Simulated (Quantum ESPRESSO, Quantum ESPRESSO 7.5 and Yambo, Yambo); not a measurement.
# PbS (Galena): Bethe-Salpeter spectra with Yambo

Aim: follow the lowest exciton of PbS (Galena) as the mesh is refined.

Calculated with Quantum ESPRESSO 7.5 and Yambo 5.3.0; PBE and many-body steps on it, plane waves.

This is a report of a sequence of runs, with most program output left out.

The database entry behind the starting cell differs from later determinations by our own check (about 0.1 % short), so it need not match the best structure at ambient conditions.

## Step 1: Starting point

The structure is cubic, space group Fm-3m (No. 225). The conventional cell has a = 5.931 Å, b = 5.931 Å, c = 5.931 Å, α = 90.00°, β = 90.00°, γ = 90.00°. Nearest to Pb lie 6 S at 2.97 Å. Nearest to S lie 6 Pb at 2.97 Å. Farther neighbours and most contacts between anions are not listed.

Structure file:

```cif
data_structure
_symmetry_space_group_name_H-M 'P 1'
_symmetry_Int_Tables_number 1
_cell_length_a 4.1942
_cell_length_b 4.1942
_cell_length_c 4.1942
_cell_angle_alpha 60.000
_cell_angle_beta 60.000
_cell_angle_gamma 60.000
_cell_volume 52.17
loop_
_atom_site_label
_atom_site_type_symbol
_atom_site_fract_x
_atom_site_fract_y
_atom_site_fract_z
_atom_site_occupancy
Pb1 Pb 0.00000 0.00000 0.00000 1
S2 S 0.50000 0.50000 0.50000 1
```

The cell and positions come from the Crystallography Open Database and are kept as given unless a step says otherwise. Spin-orbit coupling is left out unless a step names it.

## Step 2: Empty states on the mesh, 4×4×4 mesh, 132 bands

This step: Quantum ESPRESSO 7.5; DFT, PBE, plane waves, norm-conserving pseudopotentials.

The sums over transitions need many empty states on a uniform mesh; this step solves for them.

Input file pw.in:

```
&control
  calculation = 'nscf'
  prefix = 'x'
  outdir = 'o'
  pseudo_dir = 'pseudo'
/
&system
  ibrav = 0
  nat = 2
  ntyp = 2
  ecutwfc = 76.0
  nbnd = 132
  force_symmorphic = .true.
/
&electrons
  conv_thr = 1e-9
  electron_maxstep = 80
  diago_full_acc = .true.
  diago_thr_init = 5e-6
/
ATOMIC_SPECIES
  Pb 207.2 Pb.upf
  S 32.06 S.upf
CELL_PARAMETERS angstrom
  0.0000000000 2.9657500000 2.9657500000
  2.9657500000 -0.0000000000 2.9657500000
  2.9657500000 2.9657500000 0.0000000000
ATOMIC_POSITIONS crystal
  Pb 0.0000000000 0.0000000000 0.0000000000
  S 0.5000000000 0.5000000000 0.5000000000
K_POINTS automatic
  4 4 4 0 0 0
```

The run is started by

```console
$ OMP_NUM_THREADS=1 mpirun -n 4 pw.x -nk 4 -in pw.in > pw.out
```

It took 8.2 s on 4 MPI ranks of Arm Neoverse V2, shared host; peak memory 0.38 GiB; 32 s of CPU time.

This step gave:

| Quantity | Value |
| --- | --- |
| gap | 0.3682 eV |
| k of the valence top | 0, 0, -0.5 |
| k of the conduction bottom | 0, 0, -0.5 |
| least direct gap | 0.3682 eV |
| k points computed | 8 |
| lowest point of the top converged band, above the valence top | 88.2138 eV |

On this mesh the gap is 0.368 eV.

The density comes from a self-consistent run that is not shown.

## Step 3: Conversion and set-up

This step: Yambo 5.3.0; conversion and set-up on PBE, plane waves, norm-conserving pseudopotentials.

The states are converted to the many-body program's format and the q mesh is built.

The run is started by

```console
$ (cd o/x.save; p2y > p2y.log; mv SAVE ../..); yambo > setup.log
```

## Step 4: Screening and self-energy, 4×4×4 mesh, 132 bands, screening to 163.3 eV

Now the one-shot GW correction: screening in the RPA, then the self-energy of the levels asked for.

This step: G0W0 on PBE, plane waves, norm-conserving pseudopotentials.

Input file gw1.in:

```
HF_and_locXC
gw0
dyson
ppa
em1d
rim_cut
RandQpts= 1000000
RandGvec= 1 RL
EXXRLvcs= 76 Ry
VXCRLvcs= 304 Ry
Chimod= "HARTREE"
% BndsRnXp
 1 | 132 |
%
NGsBlkXp= 12 Ry
% LongDrXp
 1 | 1 | 1 |
%
% GbndRnge
 1 | 132 |
%
DysSolver= "n"
ExtendOut
PPAPntXp= 27.21138 eV
% QPkrange
 3 | 3 | 13 | 16 |
 1 | 1 | 13 | 16 |
%
```

The run is started by

```console
$ OMP_NUM_THREADS=1 mpirun -n 4 yambo -F gw1.in -J gw1 -C gw1 > gw1.log
```

Numbers from this step:

```
G0W0 gap on the points computed              : 0.5990 eV
starting gap on the mesh                     : 0.3682 eV
k of the valence top                         : 0, 0, -0.5
k of the conduction bottom                   : 0, 0, -0.5
least direct G0W0 gap on the computed points : 0.5990 eV
```

The gap on the mesh goes from 0.37 eV to 0.60 eV, a correction of +0.23 eV.

The gap opens by 0.231 eV; the next steps shift the empty bands rigidly by 0.231 eV.

## Step 5: Empty states on the mesh, 4×4×4 mesh, 26 bands

This step: Quantum ESPRESSO 7.5; DFT, PBE, plane waves, norm-conserving pseudopotentials.

pw.in: that of step 2 with these lines changed.

```diff
@@ -11,3 +11,3 @@
   ecutwfc = 76.0
-  nbnd = 132
+  nbnd = 26
   force_symmorphic = .true.
```

The run is started by

```console
$ OMP_NUM_THREADS=1 mpirun -n 4 pw.x -nk 4 -in pw.in > pw.out
```

Wall time 1.8 s (4 MPI ranks); peak memory 0.06 GiB.

This step gave:

| Quantity | Value |
| --- | --- |
| gap | 0.3682 eV |
| k of the valence top | 0, 0, -0.5 |
| k of the conduction bottom | 0, 0, -0.5 |
| least direct gap | 0.3682 eV |
| k points computed | 8 |
| lowest point of the top converged band, above the valence top | 16.08 eV |

On this mesh the gap is 0.368 eV.

## Step 6: Conversion and set-up

This step: Yambo 5.3.0; conversion and set-up on PBE, plane waves, norm-conserving pseudopotentials.

The run is started by

```console
$ (cd o/x.save; p2y > p2y.log; mv SAVE ../..); yambo > setup.log
```

## Step 7: Excitons

Light makes an electron and a hole together. The Bethe-Salpeter equation adds their screened attraction and their exchange, in a window of bands around the gap.

This step: Bethe-Salpeter equation on PBE with a scissors shift, plane waves, norm-conserving pseudopotentials.

Input file bse3.in:

```
optics
bss
bse
em1s
dipoles
rim_cut
RandQpts= 1000000
RandGvec= 1 RL
Chimod= "HARTREE"
BSKmod= "SEX"
BSEmod= "resonant"
BSSmod= "d"
BSENGexx= 20 Ry
BSENGBlk= 4 Ry
% BSEQptR
 1 | 1 |
%
% BSEBands
 12 | 18 |
%
% BEnRange
 0 | 3 | eV
%
% BDmRange
 0.1 | 0.1 | eV
%
BEnSteps= 61
% BLongDir
 1 | 0 | 0 |
%
% BndsRnXs
 5 | 26 |
%
NGsBlkXs= 4 Ry
% LongDrXs
 1 | 1 | 1 |
%
% KfnQP_E
 0.231 | 1.0 | 1.0 |
%
WRbsWF
FFTGvecs= 34 Ry
```

The run is started by

```console
$ OMP_NUM_THREADS=1 mpirun -n 4 yambo -F bse3.in -J bse3 -C bse3 > bse3.log
```

This step gave:

| Property | Result |
| --- | --- |
| transitions in the window | 768 |
| direct gap of the transition levels | 0.5992 eV |
| lowest state | 0.5841 eV |
| first strong exciton (over a fiftieth of the strongest listed) | 0.5927 eV |
| binding of the lowest state below the direct gap | 0.01511 eV |
| Coulomb term of one mesh cell | 0.04718 eV |

The binding is 0.32 times the screened Coulomb term of one mesh cell (0.05 eV), so it is not shown settled.

The lowest state lies at 0.584 eV, 0.015 eV under the direct gap.

Lines within 3 meV are set at the lowest of them, and the highest group, which the list may cut short, is left out. Lines of the exciton spectrum (strongest = 100):

```csv
position (eV),lines merged,"strength, relative"
0.584,1,0.0
0.593,3,100
2.148,3,61
2.166,3,0.0
2.180,2,0.0
2.329,3,36
2.349,3,0.0
2.360,2,0.0
```

Field along x; broadening 0.1 eV; transition window only. Limits: finite bands, cutoff and mesh; mesh may overstate the screening; no spin-orbit coupling; coarse k mesh; exciton not shown settled in the k mesh. Table of ε₂ by photon energy; read off at these points:

```csv
photon energy (eV),BSE,no electron-hole interaction
0.00,3.31,3.03
0.15,5.61,5.10
0.30,11.7,10.6
0.45,36.1,31.9
0.55,92.1,82.2
0.60,108,102
0.70,50.9,50.9
0.85,15.0,14.5
1.00,7.08,6.69
1.15,4.55,4.17
1.30,3.68,3.22
1.45,3.62,2.99
1.55,3.98,3.14
1.70,5.45,3.96
1.85,9.63,6.23
2.00,25.4,13.8
2.15,77.3,47.9
2.30,60.2,46.0
2.45,32.9,42.0
2.55,16.8,21.9
2.70,8.03,8.59
2.85,6.24,5.74
3.00,7.43,5.74
```

The program warns that the window of bands cuts a degenerate level, which breaks the symmetry of states and spectrum.

## Step 8: Triplet (no exchange term)

bse4.in, as its differences from bse3.in of step 7:

```diff
@@ -12,3 +12,3 @@
 BSSmod= "d"
-BSENGexx= 20 Ry
+BSENGexx= 1 RL
 BSENGBlk= 4 Ry
```

The run is started by

```console
$ OMP_NUM_THREADS=1 mpirun -n 4 yambo -F bse4.in -J bse4,bse3_W -C bse4 > bse4.log
```

The lowest triplet lies at 0.554 eV; without spin-orbit coupling triplets are dark, so no spectrum is read.

The program warns that the window of bands cuts a degenerate level, which breaks the symmetry of states and spectrum.

## Step 9: Empty states on the mesh, 6×6×6 mesh, 26 bands

This step: Quantum ESPRESSO 7.5; DFT, PBE, plane waves, norm-conserving pseudopotentials.

pw.in: that of step 5 with these lines changed.

```diff
@@ -31,2 +31,2 @@
 K_POINTS automatic
-  4 4 4 0 0 0
+  6 6 6 0 0 0
```

The run is started by

```console
$ OMP_NUM_THREADS=1 mpirun -n 4 pw.x -nk 4 -in pw.in > pw.out
```

The job ended after 2.9 s (4 MPI ranks; peak memory 0.24 GiB; 11 s of CPU time).

Numbers from this step:

```yaml
gap: 0.3682 eV
k_of_the_valence_top: 0, 0, -0.5
k_of_the_conduction_bottom: 0, 0, -0.5
least_direct_gap: 0.3682 eV
k_points_computed: 16
lowest_point_of_the_top_converged_band_above_the_valence_top: 14.74 eV
```

On this mesh the gap is 0.368 eV.

## Step 10: Conversion and set-up

This step: Yambo 5.3.0; conversion and set-up on PBE, plane waves, norm-conserving pseudopotentials.

The run is started by

```console
$ (cd o/x.save; p2y > p2y.log; mv SAVE ../..); yambo > setup.log
```

## Step 11: k mesh (6×6×6)

This step: Bethe-Salpeter equation on PBE with a scissors shift, plane waves, norm-conserving pseudopotentials.

bse6.in, as its differences from bse4.in of step 8:

```diff
@@ -12,3 +12,3 @@
 BSSmod= "d"
-BSENGexx= 1 RL
+BSENGexx= 20 Ry
 BSENGBlk= 4 Ry
```

The run is started by

```console
$ OMP_NUM_THREADS=1 mpirun -n 4 yambo -F bse6.in -J bse6 -C bse6 > bse6.log
```

This step gave:

- transitions in the window: 2592
- direct gap of the transition levels: 0.5992 eV
- lowest state: 0.5519 eV
- first strong exciton (over a fiftieth of the strongest listed): 0.5544 eV
- binding of the lowest state below the direct gap: 0.04735 eV
- Coulomb term of one mesh cell: 0.06846 eV

The binding is 0.69 times the screened Coulomb term of one mesh cell (0.07 eV), so it is not shown settled.

The lowest state lies at 0.552 eV, 0.047 eV under the direct gap.

Field along x; broadening 0.1 eV; transition window only. Limits: finite bands, cutoff and mesh; mesh may overstate the screening; no spin-orbit coupling; exciton not shown settled in the k mesh. The ε₂ by photon energy; read off at these points:

```csv
photon energy (eV),BSE,no electron-hole interaction
0.00,1.26,1.02
0.10,1.76,1.38
0.20,2.66,2.01
0.30,4.62,3.28
0.40,9.86,6.33
0.50,25.2,15.5
0.55,32.5,24.5
0.60,27.1,30.4
0.70,10.8,15.3
0.85,3.87,4.55
0.95,2.57,2.73
1.05,1.99,1.94
1.15,1.74,1.57
1.25,1.67,1.40
1.35,1.74,1.36
1.45,1.95,1.42
1.55,2.34,1.59
1.65,3.05,1.90
1.75,4.40,2.48
1.85,7.35,3.61
1.95,15.3,6.18
2.05,35.8,13.4
2.10,40.4,20.8
2.15,34.1,28.2
2.30,20.5,17.6
2.40,13.7,14.5
2.50,9.29,8.17
2.60,10.1,6.12
2.70,16.1,6.97
2.80,20.3,9.34
2.90,35.2,10.9
3.00,69.7,19.3
```

The program warns that the window of bands cuts a degenerate level, which breaks the symmetry of states and spectrum.

## Step 12: Triplet (no exchange term)

bse7.in, as its differences from bse6.in of step 11:

```diff
@@ -12,3 +12,3 @@
 BSSmod= "d"
-BSENGexx= 20 Ry
+BSENGexx= 1 RL
 BSENGBlk= 4 Ry
```

The run is started by

```console
$ OMP_NUM_THREADS=1 mpirun -n 4 yambo -F bse7.in -J bse7,bse6_W -C bse7 > bse7.log
```

The lowest triplet lies at 0.542 eV; without spin-orbit coupling triplets are dark, so no spectrum is read.

The program warns that the window of bands cuts a degenerate level, which breaks the symmetry of states and spectrum.

## Step 13: Empty states on the mesh, 8×8×8 mesh, 26 bands

This step: Quantum ESPRESSO 7.5; DFT, PBE, plane waves, norm-conserving pseudopotentials.

pw.in: that of step 9 with these lines changed.

```diff
@@ -31,2 +31,2 @@
 K_POINTS automatic
-  6 6 6 0 0 0
+  8 8 8 0 0 0
```

The run is started by

```console
$ OMP_NUM_THREADS=1 mpirun -n 4 pw.x -nk 4 -in pw.in > pw.out
```

Run time: 4.5 s. Hardware: 4 MPI ranks; peak memory 0.24 GiB; 18 s of CPU time.

This step gave:

* gap: 0.3682 eV
* k of the valence top: 0, 0, -0.5
* k of the conduction bottom: 0, 0, -0.5
* least direct gap: 0.3682 eV
* k points computed: 29
* lowest point of the top converged band, above the valence top: 15.01 eV

On this mesh the gap is 0.368 eV.

## Step 14: Conversion and set-up

This step: Yambo 5.3.0; conversion and set-up on PBE, plane waves, norm-conserving pseudopotentials.

The run is started by

```console
$ (cd o/x.save; p2y > p2y.log; mv SAVE ../..); yambo > setup.log
```

## Step 15: k mesh (8×8×8)

This step: Bethe-Salpeter equation on PBE with a scissors shift, plane waves, norm-conserving pseudopotentials.

bse9.in, as its differences from bse7.in of step 12:

```diff
@@ -12,3 +12,3 @@
 BSSmod= "d"
-BSENGexx= 1 RL
+BSENGexx= 20 Ry
 BSENGBlk= 4 Ry
@@ -18,3 +18,3 @@
 % BSEBands
- 12 | 18 |
+ 12 | 16 |
 %
```

The run is started by

```console
$ OMP_NUM_THREADS=1 mpirun -n 4 yambo -F bse9.in -J bse9 -C bse9 > bse9.log
```

This step gave:

```
transitions in the window                                      : 3072
direct gap of the transition levels                            : 0.5992 eV
lowest state                                                   : 0.5452 eV
first strong exciton (over a fiftieth of the strongest listed) : 0.5463 eV
binding of the lowest state below the direct gap               : 0.05399 eV
Coulomb term of one mesh cell                                  : 0.06917 eV
```

The binding is 0.78 times the screened Coulomb term of one mesh cell (0.07 eV), so it is not shown settled.

The lowest state lies at 0.545 eV, 0.054 eV under the direct gap.

Field along x; broadening 0.1 eV; transition window only. Limits: finite bands, cutoff and mesh; no spin-orbit coupling; exciton not shown settled in the k mesh. Table of ε₂ by photon energy; read off at these points:

```csv
photon energy (eV),BSE,no electron-hole interaction
0.00,0.683,0.538
0.10,0.912,0.698
0.20,1.33,0.975
0.30,2.23,1.52
0.40,4.67,2.82
0.50,11.6,6.68
0.55,14.0,10.5
0.60,11.0,13.0
0.70,4.52,6.65
0.85,1.91,2.16
0.95,1.46,1.43
1.05,1.31,1.15
1.15,1.33,1.06
1.25,1.48,1.09
1.35,1.83,1.23
1.45,2.53,1.54
1.55,4.22,2.22
1.65,9.09,4.01
1.75,14.5,8.92
1.85,8.27,8.58
1.95,6.57,4.85
2.05,9.43,4.73
2.15,17.2,7.74
2.30,16.2,10.9
2.40,15.4,10.1
2.50,14.9,8.72
2.60,24.1,9.00
2.70,45.2,15.5
2.80,40.9,24.9
2.90,46.3,25.6
2.95,47.2,29.4
3.00,45.3,33.4
```

The window of bands is narrower than in the first exciton run, so this row is not like for like with it.

The program warns that the window of bands cuts a degenerate level, which breaks the symmetry of states and spectrum.

## Step 16: Triplet (no exchange term)

bse10.in, as its differences from bse9.in of step 15:

```diff
@@ -12,3 +12,3 @@
 BSSmod= "d"
-BSENGexx= 20 Ry
+BSENGexx= 1 RL
 BSENGBlk= 4 Ry
```

The run is started by

```console
$ OMP_NUM_THREADS=1 mpirun -n 4 yambo -F bse10.in -J bse10,bse9_W -C bse10 > bse10.log
```

The lowest triplet lies at 0.541 eV; without spin-orbit coupling triplets are dark, so no spectrum is read.

The program warns that the window of bands cuts a degenerate level, which breaks the symmetry of states and spectrum.

## Step 17: Empty states on the mesh, 10×10×10 mesh, 26 bands

This step: Quantum ESPRESSO 7.5; DFT, PBE, plane waves, norm-conserving pseudopotentials.

pw.in: that of step 13 with these lines changed.

```diff
@@ -31,2 +31,2 @@
 K_POINTS automatic
-  8 8 8 0 0 0
+  10 10 10 0 0 0
```

The run is started by

```console
$ OMP_NUM_THREADS=1 mpirun -n 4 pw.x -nk 4 -in pw.in > pw.out
```

Wall time 6.6 s (4 MPI ranks); peak memory 0.24 GiB; 26 s of CPU time.

This step gave:

| Quantity | Value |
| --- | --- |
| gap | 0.3682 eV |
| k of the valence top | 0, 0, -0.5 |
| k of the conduction bottom | 0, 0, -0.5 |
| least direct gap | 0.3682 eV |
| k points computed | 47 |
| lowest point of the top converged band, above the valence top | 15.29 eV |

On this mesh the gap is 0.368 eV.

## Step 18: Conversion and set-up

This step: Yambo 5.3.0; conversion and set-up on PBE, plane waves, norm-conserving pseudopotentials.

The run is started by

```console
$ (cd o/x.save; p2y > p2y.log; mv SAVE ../..); yambo > setup.log
```

## Step 19: k mesh (10×10×10)

This step: Bethe-Salpeter equation on PBE with a scissors shift, plane waves, norm-conserving pseudopotentials.

bse12.in, as its differences from bse10.in of step 16:

```diff
@@ -12,3 +12,3 @@
 BSSmod= "d"
-BSENGexx= 1 RL
+BSENGexx= 20 Ry
 BSENGBlk= 4 Ry
@@ -18,3 +18,3 @@
 % BSEBands
- 12 | 16 |
+ 12 | 15 |
 %
```

The run is started by

```console
$ OMP_NUM_THREADS=1 mpirun -n 4 yambo -F bse12.in -J bse12 -C bse12 > bse12.log
```

Numbers from this step:

| Property | Result |
| --- | --- |
| transitions in the window | 3000 |
| direct gap of the transition levels | 0.5992 eV |
| lowest state | 0.5486 eV |
| first strong exciton (over a fiftieth of the strongest listed) | 0.5492 eV |
| binding of the lowest state below the direct gap | 0.05065 eV |
| Coulomb term of one mesh cell | 0.06184 eV |

The binding is 0.82 times the screened Coulomb term of one mesh cell (0.06 eV), so it is not shown settled.

The lowest state lies at 0.549 eV, 0.051 eV under the direct gap.

The window of bands is narrower than in the first exciton run, so this row is not like for like with it.

The program warns that the window of bands cuts a degenerate level, which breaks the symmetry of states and spectrum.

[end of part 1 of 2]

[Paths, hosts, dates, memory and timing lines, banners, echoed tables and standing remarks are left out of the program output.]

[Logs are printed without paths, hosts, clocks, repeated set-up lines and the standing remarks that a program may print on its own settings, such as how far it seeks lower states.]

[Runs of the session that timed out or met a known fault of the program may be left out.]

[Hosts, paths, dates, database ids (printed as entryN), source tags and the programs' standing remarks are cut or masked in the printed files.]
